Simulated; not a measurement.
## ESR parameters of Cs2KMnF6

Wanted: g, the zero-field splitting and the hyperfine couplings of Cs2KMnF6.

Method: DFT, PBE+U, plane-wave PAW, PAW set soft_2, collinear spin, scalar-relativistic.

## Step 1: The starting structure

It takes space group I4/mmm (No. 139, tetragonal). The conventional cell has a = 6.126 Å, b = 6.126 Å, c = 8.981 Å, α = 90.00°, β = 90.00°, γ = 90.00°. Cs has 12 F at 3.08 to 3.14 Å nearest. Nearest to Mn lie 6 F at 1.82 to 1.96 Å. K has 6 F at 2.51 to 2.53 Å nearest. Nearest to F lie 1 Mn at 1.82 Å and 1 K at 2.51 Å and 4 Cs at 3.14 Å. F has 1 Mn at 1.96 Å and 1 K at 2.53 Å and 4 Cs at 3.08 Å nearest. Farther neighbours and most contacts between anions are not listed.

The structure is an entry of the Crystallography Open Database.

The primitive cell that is run holds one Mn ion, whose images are parallel to it.

## Step 2: Ground state and spin-orbit pass

One collinear run gives the spin density, also at the nuclei; a second pass then couples the two spin channels by spin-orbit coupling for several directions of the moment, which gives orbital moments and direction energies. U = 4 eV on Mn is meant to offset the tendency of semilocal functionals to spread the spin.

input.yaml

```yaml
crystal:
  lattice:
    - [-3.063, 3.063, 4.4905]
    - [3.063, -3.063, 4.4905]
    - [3.063, 3.063, -4.4905]
  atoms:
    - { symbol: Cs, position: [0.75, 0.25, 0.5] }
    - { symbol: Cs, position: [0.25, 0.75, 0.5] }
    - { symbol: Mn, position: [0.0, 0.0, 0.0], spin: 4.0 }
    - { symbol: K, position: [0.5, 0.5, 0.0] }
    - { symbol: F, position: [0.79, 0.21, 0.0] }
    - { symbol: F, position: [0.79, 0.79, 0.58] }
    - { symbol: F, position: [0.21, 0.79, 0.0] }
    - { symbol: F, position: [0.21, 0.21, 0.42] }
    - { symbol: F, position: [0.782, 0.782, 0.0] }
    - { symbol: F, position: [0.218, 0.218, 0.0] }
magnetization:
  spin_polarized: true
kpoints:
  mp_grid: { grid: [4, 4, 4] }
scf:
  lower_state_search: "off"
  occupations: { method: fermi_dirac, width: 0.01 }
hamiltonian:
  xc: pbe
  hubbard: [{ species: Mn, l: d, u_eff: 4 }]
output:
  efg:
    contact_densities: true
    quadrupole_moments_barn: { Cs: -0.00343, Mn: 0.33, K: 0.0603 }
  forces: true
  eigenstates:
    nscf_kmesh: { grid: [4, 4, 4] }
    top_band: c81
    magnetocrystalline_anisotropy:
      directions:
# [... lines on directions and stored grids left out ...]
```

The run is started by

```console
> dft run input.yaml --threads 2 --pin off --max-ram 5120MiB --backend cpu --events-out ev --progress --plain --runs-dir out
```

Numbers of over 12 decimals in the logs are rounded to 6 here.

What it wrote:

```text
[...]
Cs: output.efg is read without spin–orbit coupling, which moves field gradients at and beside such atoms by some per cent and up to a factor of two; PAW files take it under magnetization.noncollinear and magnetization.spin_orbit
Engine: dft, x86_64-unknown-linux-gnu
Pseudopotentials: kind: paw
Pseudopotential: Cs, paw, valence charge 9, recommended cutoff 420 eV (normal), Cs.paw
Pseudopotential: Mn, paw, valence charge 15, recommended cutoff 420 eV (normal), Mn.paw
Pseudopotential: K, paw, valence charge 9, recommended cutoff 420 eV (normal), K.paw
Pseudopotential: F, paw, valence charge 7, recommended cutoff 420 eV (normal), F.paw
Functional definition: PBE
  parameter kappa = 0.804
  parameter beta = 0.066725
  exchange = pbe_x(kappa = kappa, mu = beta*pi^2/3)
  correlation = pbe_c(beta = beta)
Crystal: 10 atoms, lattice volume = 168.519 Å³
Basis set: ecut = 420 eV, 3303 PW (Γ), exchange–correlation on 90×90×90 points (8 copies of the dense FFT grid, shifted against one another)
Bands: 54, of which v1, the nominal top of the filled ones, is band 42 counted from 1 (41 counted from 0)
Symmetry: 16 space group operations
Space group: I4/mmm (ITA 139), of the structure as read, at distance tolerance 5.5e-5 Å
Magnetic group: BNS 139.531 (UNI 1191), of the structure as read, at distance tolerance 5.5e-5 Å
k-points: 13 of 64
Non-local potential: Cs, projectors of the file, l = 0: 3, l = 1: 2, l = 2: 2, l = 3: 2
Non-local potential: Mn, projectors of the file, l = 0: 3, l = 1: 2, l = 2: 3, l = 3: 1
Non-local potential: K, projectors of the file, l = 0: 3, l = 1: 2, l = 2: 2
Non-local potential: F, projectors of the file, l = 0: 2, l = 1: 2, l = 2: 1
PAW form: soft (Blöchl's): semilocal exchange-correlation on the pseudo side does not see the compensation charge
PAW one-centre angular grid: Cs, 194 points (default); XC on 64 Gauss nodes
PAW one-centre angular grid: Mn, 590 points (default); XC on 64 Gauss nodes
PAW one-centre angular grid: K, 110 points (default); XC on 64 Gauss nodes
PAW one-centre angular grid: F, 110 points (default); XC on 64 Gauss nodes
Initial density: superposition of atomic densities (chi_scale 0.1, normalization cell, long waves kept (reshape's long-wave potential 0.01 eV rms))
Starting moments: Σ|m| = 4 μB on 1 of 10 sites
Initial wavefunctions: pseudopotential atomic-orbital guess
Functional: x = pbe(κ = 0.804, μ = 0.219515), c = pbe(β = 0.066725)
SCF iter   1: F=—  HF=-21649.926757 eV  |F-HF|=—  |Δ(HF+E_count)|=         —  Δρ=1.20e-1 (↑1.08e-1 ↓1.20e-1)  dr2=7.60e1  dr2_m=3.32e-1  M=4.000 μB ∫|m|=4.180 μB  β_m=0.30  ethr=3.10e-3  ⟨swp⟩=7.8  Hψ=6071  notcnv=0  defer=4
preconditioner: auto → Resta (q_TF=auto, 2.429 Å⁻¹)  ε∞=4.3  [insulator: Δε(μ)=0.062 eV  Ē_g=13.471 eV  σ=0.010 eV  W_gap=0.91  n_scr=50 (ndim 8)  ℏωp=24.6 eV  f_vac=0.000  D(μ)=0.37/eV (n_scr^D=0)  ε∞_Penn≈4.3]
spin=Collinear: Resta preconditioning applied to the charge; magnetization (m = ρ↑ − ρ↓) channel mixes plain (no charge-response kernel on spin).
SCF iter   2: F=—  HF=-21637.358844 eV  |F-HF|=—  |Δ(HF+E_count)|=    1.26e1  Δρ=2.91e-2 (↑2.91e-2 ↓2.58e-2)  dr2=5.05e0  dr2_m=3.34e-1  M=4.000 μB ∫|m|=4.232 μB  β_m=0.30  ethr=3.10e-3  ⟨swp⟩=4.1  Hψ=3741  notcnv=0  defer=134
Mixer restart at iter 2: flushing history
spin-set hold released at iteration 2 (the charge has settled, or the pull on large starting moments outlasts its swing): the magnetisation degrees of freedom join the quasi-Newton model from the next iteration; the mixer history was flushed
SCF iter   3: F=—  HF=-21636.860132 eV  |F-HF|=—  |Δ(HF+E_count)|=   4.99e-1  Δρ=2.04e-2 (↑2.04e-2 ↓1.67e-2)  dr2=2.41e0  dr2_m=2.01e-1  M=4.000 μB ∫|m|=4.224 μB  β_m=0.57  ethr=3.10e-3  ⟨swp⟩=2.7  Hψ=2110  notcnv=0  defer=153
SCF iter   4: F=—  HF=-21636.558831 eV  |F-HF|=—  |Δ(HF+E_count)|=   3.01e-1  Δρ=7.46e-3 (↑7.46e-3 ↓5.02e-3)  dr2=3.23e-1  dr2_m=1.06e-2  M=4.000 μB ∫|m|=4.153 μB  β_m=0.59  ethr=2.87e-3  ⟨swp⟩=3.7  Hψ=3334  notcnv=0  defer=151
SCF iter   5: F=—  HF=-21636.507893 eV  |F-HF|=—  |Δ(HF+E_count)|=   5.09e-2  Δρ=3.23e-3 (↑2.24e-3 ↓3.23e-3)  dr2=2.69e-2  dr2_m=3.73e-3  M=4.000 μB ∫|m|=4.131 μB  β_m=0.72  ethr=3.85e-4  ⟨swp⟩=3.7  Hψ=2779  notcnv=0  defer=156
SCF iter   6: F=—  HF=-21636.514193 eV  |F-HF|=—  |Δ(HF+E_count)|=   6.30e-3  Δρ=2.08e-3 (↑2.08e-3 ↓1.42e-3)  dr2=1.19e-2  dr2_m=5.94e-4  M=4.000 μB ∫|m|=4.118 μB  β_m=0.68  ethr=3.21e-5  ⟨swp⟩=3.2  Hψ=2770  notcnv=0  defer=153
SCF iter   7: F=—  HF=-21636.513783 eV  |F-HF|=—  |Δ(HF+E_count)|=   4.10e-4  Δρ=4.68e-4 (↑2.82e-4 ↓4.68e-4)  dr2=8.41e-4  dr2_m=3.94e-5  M=4.000 μB ∫|m|=4.114 μB  β_m=0.82  ethr=1.42e-5  ⟨swp⟩=2.7  Hψ=2433  notcnv=0  defer=153
SCF iter   8: F=—  HF=-21636.514063 eV  |F-HF|=—  |Δ(HF+E_count)|=   2.80e-4  Δρ=3.02e-4 (↑3.02e-4 ↓2.99e-4)  dr2=3.56e-4  dr2_m=2.53e-6  M=4.000 μB ∫|m|=4.113 μB  β_m=0.68  ethr=1.00e-6  ⟨swp⟩=2.2  Hψ=2414  notcnv=0  defer=153
SCF iter   9: F=—  HF=-21636.513990 eV  |F-HF|=—  |Δ(HF+E_count)|=   7.27e-5  Δρ=5.06e-5 (↑5.06e-5 ↓4.25e-5)  dr2=1.38e-5  dr2_m=1.11e-7  M=4.000 μB ∫|m|=4.113 μB  β_m=0.84  ethr=4.24e-7  ⟨swp⟩=2.0  Hψ=2189  notcnv=0  defer=153
SCF iter  10: F=—  HF=-21636.514118 eV  |F-HF|=—  |Δ(HF+E_count)|=   1.28e-4  Δρ=1.73e-5 (↑1.66e-5 ↓1.73e-5)  dr2=2.52e-6  dr2_m=6.91e-9  M=4.000 μB ∫|m|=4.113 μB  β_m=0.92  ethr=1.64e-8  ⟨swp⟩=2.0  Hψ=2040  notcnv=0  defer=153
SCF iter  11: F=—  HF=-21636.514119 eV  |F-HF|=—  |Δ(HF+E_count)|=   7.11e-7  Δρ=8.36e-6 (↑8.36e-6 ↓5.88e-6)  dr2=3.12e-7  dr2_m=4.99e-9  M=4.000 μB ∫|m|=4.113 μB  β_m=0.96  ethr=3.00e-9  ⟨swp⟩=2.4  Hψ=2317  notcnv=0  defer=153
SCF iter  12: F=-21636.514119 eV  HF=-21636.514119 eV  |F-HF|=4.26e-8  |Δ(HF+E_count)|=   3.20e-8  Δρ=3.84e-6 (↑3.84e-6 ↓2.32e-6)  dr2=4.94e-8  dr2_m=1.18e-9  M=4.000 μB ∫|m|=4.113 μB  ethr=1.19e-10  ⟨swp⟩=16.2  Hψ=10571  notcnv=0
SCF 1 converged in 12 iterations: F = -21636.514119 eV  dr2 = 4.94e-8
  greatest PAW one-centre occupation: 1.002 electrons in one spin orbital (limit 2), on the Mn atom at site 2 (counted from 0), in its partial waves of l = 1
NSCF: frozen V_eff on 13 k-points
Magnetocrystalline anisotropy: 0 of 13 k-points coupled
Magnetocrystalline anisotropy: 13 of 13 k-points coupled
SCF converged after 12 iterations
Magnetization: 4.0000 μB (44.0000 up, 40.0000 down)
Absolute magnetization: 4.1202 μB (∫|ρ↑−ρ↓|, with the PAW one-centre terms)
Spin contamination: 0.0213 ħ² per cell (⟨S²⟩ above its minimum at these occupations)
Per-site moments (μB) at R_I (Å): [(0.00141137, 1.269037), (0.00141137, 1.269037), (3.185807, 0.750473), (0.00221755, 1.036368), (0.013517, 0.750473), (0.013517, 0.750473), (0.013517, 0.750473), (0.013517, 0.750473), (0.065939, 0.807616425), (0.065939, 0.807616425)]
Free energy (F): -21636.514119 eV
Harris-Foulkes:  -21636.514119 eV  (|F-HF|=4.26e-8)
Internal energy: -21636.514119 eV  (E = F + TS)
E sigma→0 (E₀):  -21636.514119 eV
Fermi energy:    7.295154 eV
[...]
--- Forces (eV/Å), atoms counted from 1 ---
  atom   1  Cs     0.00000000    -0.00000000     0.00000000
  atom   2  Cs    -0.00000000    -0.00000000    -0.00000000
  atom   3  Mn    -0.00000000     0.00000000     0.00000000
  atom   4  K      0.00000000     0.00000000     0.00000000
  atom   5  F      1.14697412    -1.14697412     0.00000000
  atom   6  F     -1.14697412    -1.14697412    -0.00000000
  atom   7  F     -1.14697412     1.14697412    -0.00000000
  atom   8  F      1.14697412     1.14697412     0.00000000
  atom   9  F     -0.00000000     0.00000000    -1.77371304
  atom  10  F      0.00000000     0.00000000     1.77371304
  max |Σ_I F_I| component: 8.88e-16 eV/Å
--- PAW observables at the nuclei: V_zz in 10²¹ V/m², potentials from the cell's mean, atoms counted from 1 ---
[...]
atom   3  Mn V_zz =   -11.043159   η = 0.0000   by run symmetry: allowed   C_q = -88.1174 MHz
            electrostatic potential = -3026.434776 V   contact ρ = 87793.458818 e/Å³   contact ρ_s (e/Å³): all electrons -3.572453, valence +4.616723
[...]
atom   6  F  V_zz =    +8.215498   η = 0.0087   by run symmetry: allowed
            electrostatic potential = -738.975048 V   contact ρ = 3127.040099 e/Å³   contact ρ_s (e/Å³): all electrons +0.129108, valence +0.161584
  atom   7  F  V_zz =    +8.215498   η = 0.0087   by run symmetry: allowed
            electrostatic potential = -738.975048 V   contact ρ = 3127.040099 e/Å³   contact ρ_s (e/Å³): all electrons +0.129108, valence +0.161584
  atom   8  F  V_zz =    +8.215498   η = 0.0087   by run symmetry: allowed
            electrostatic potential = -738.975048 V   contact ρ = 3127.040099 e/Å³   contact ρ_s (e/Å³): all electrons +0.129108, valence +0.161584
  atom   9  F  V_zz =    +3.152806   η = 0.0000   by run symmetry: allowed
            electrostatic potential = -739.921374 V   contact ρ = 3127.080527 e/Å³   contact ρ_s (e/Å³): all electrons +0.704688, valence +0.853831
  atom  10  F  V_zz =    +3.152806   η = 0.0000   by run symmetry: allowed
            electrostatic potential = -739.921374 V   contact ρ = 3127.080527 e/Å³   contact ρ_s (e/Å³): all electrons +0.704688, valence +0.853831
--- Band table (eV; the first three rows and the last of 26) ---
[...]
Occupation matrices written to <dir>
```

The job ended after 40 s (2 threads of AMD EPYC 9R45, shared host; peak memory 0.91 GiB; 78 s of CPU time).

The cell carries 4.00 μB, S = 2 on each ion. Mn (atom 3) has 6 F at 1.82 to 1.96 Å round it and 3.19 μB in its sphere.

From the anisotropy table, summed over the spheres:

```
direction  energy (meV)  orbital moment (μB)  on atom 3 (μB)
  [1 0 0]        0.0000              -0.0049         -0.0069
  [0 1 0]        0.0000              -0.0049         -0.0069
  [0 0 1]       -1.7009              -0.0260         -0.0316
  [1 1 0]       -0.0017              -0.0049         -0.0069
  [1 0 1]       -0.8542              -0.0154         -0.0193
  [0 1 1]       -0.8542              -0.0154         -0.0193
  [1 1 1]       -0.5711              -0.0119         -0.0152
```

With g(n) = 2.0023 + L(n)/S, L and S summed over the cell's ions (S = 2), fitted to a symmetric tensor and averaged over the point group, the principal values are:

```
     g  axis x  axis y  axis z
1.9893    0.00    0.00    1.00
1.9999    0.00    1.00    0.00
1.9999    1.00    0.00    0.00
```

The direction energies per ion, fitted to a tensor and divided by S(S − 1/2), give D = -4.57 cm⁻¹ (-137 GHz).

Contact couplings, A_iso = (4μ₀/3h) μB g_N μN ρ_s(0)/2S, with the ion's S:

```
atom  nucleus  atoms with this value  A_iso (MHz)
   3     ⁵⁵Mn                      1       -146.1
   9      ¹⁹F                      2        109.7
   5      ¹⁹F                      4         20.1
   1    ¹³³Cs                      2          1.9
   4      ³⁹K                      1          0.7
```

The ion's own value rests on core polarisation and comes out too small in this program at this level.

## Step 3: Cost against result

No level is known beforehand to be right for these quantities, so the functional, U and numerical settings are varied. All functionals run on PAW datasets made for PBE.

Times are on 2 threads of AMD EPYC 9R45, shared host.

```
                            run   mesh  time  moment (μB)      g₁      g₂      g₃  D (MHz)  A_iso ⁵⁵Mn (MHz)  A_iso ¹⁹F (MHz)
                  PBE+U Mn 4 eV  4×4×4  40 s         4.00  1.9893  1.9999  1.9999   -1.4e5            -146.1            109.7
                            PBE  4×4×4  39 s         4.00  1.9925  2.0008  2.0008   -1.9e5            -143.5            126.5
                         r2SCAN  4×4×4  25 s         4.00  1.9915  2.0005  2.0005   -70138            -125.3            133.0
PBE+U Mn 4 eV, smearing 0.05 eV  4×4×4  41 s         4.00  1.9893  1.9999  1.9999   -1.4e5            -146.1            109.7
               PBEsol+U Mn 4 eV  4×4×4  39 s         4.00  1.9885  1.9997  1.9997   -1.3e5            -149.1            107.4
```

## Step 4: Outcome

```yaml
spin: S = 2 on Mn (as for Mn³⁺ high-spin d⁴), 6 F at 1.82 to 1.96 Å
g: ⊥ 1.9999, ∥ 1.9893
d: -4.57 cm⁻¹ (-137 GHz)
a_iso_on_mn_atom_3: -146.1 MHz (⁵⁵Mn)
a_iso_on_f_atom_9: 109.7 MHz (¹⁹F)
a_iso_on_f_atom_5: 20.1 MHz (¹⁹F), unsettled: 16.9 to 31.4 over the runs
a_iso_on_cs_atom_1: 1.9 MHz (¹³³Cs), unsettled: 1.2 to 2.3 over the runs
```

**Reading.** As a paramagnet of local spins, Cs2KMnF6 has S = 2 on each ion and g = ⊥ 1.9999, ∥ 1.9893, with D = -4.57 cm⁻¹ (-137 GHz) (PBE+U Mn 4 eV); the run puts the contact coupling on Mn at -146 MHz. The shift is negative: in a shell less than half full the orbital moment opposes the spin. D < 0: the spin prefers the main axis. The mean g shift is -0.004 at U = 0 eV and -0.006 at U = 4 eV. The run with smearing 0.05 eV moves g by less than 0.0001. Over the levels the principal g values move by up to 0.0040. Over the levels whose D holds up it spans -6.4 cm⁻¹ (-192 GHz) to -2.34 cm⁻¹ (-70.1 GHz). Forces of up to 1.8 eV/Å remain on the given positions, so the site's shape, and with it g and the couplings, may be off. Orbital moments are counted in the atomic spheres alone. The contact coupling of a d ion comes from core polarisation, which the runs underestimate, at times by more than half, by the functional and perhaps by the program's treatment of the core; the orbital part of the hyperfine coupling isn't included. Contact couplings are scalar-relativistic, without spin-orbit terms, which matters on the heavy nuclei. The parallel pattern is a device, not a claim about the crystal's order. In it the couplings also hold the fields sent by neighbouring ions, which cancel in part in other patterns, so they aren't those of a dilute ion. In a concentrated magnet the direction energies also hold anisotropic exchange.

[Logs are printed without paths, hosts, clocks, repeated set-up lines and the standing remarks that a program may print on its own settings, such as how far it seeks lower states.]

[Hosts, paths, dates, database ids (printed as entryN), source tags and the programs' standing remarks are cut or masked in the printed files.]

[A later check with an all-electron program, on Mn²⁺ in one crystal, gave about the same coupling, so for Mn the shortfall against experiment is probably not the program's treatment of the core; other ions were not checked so.]
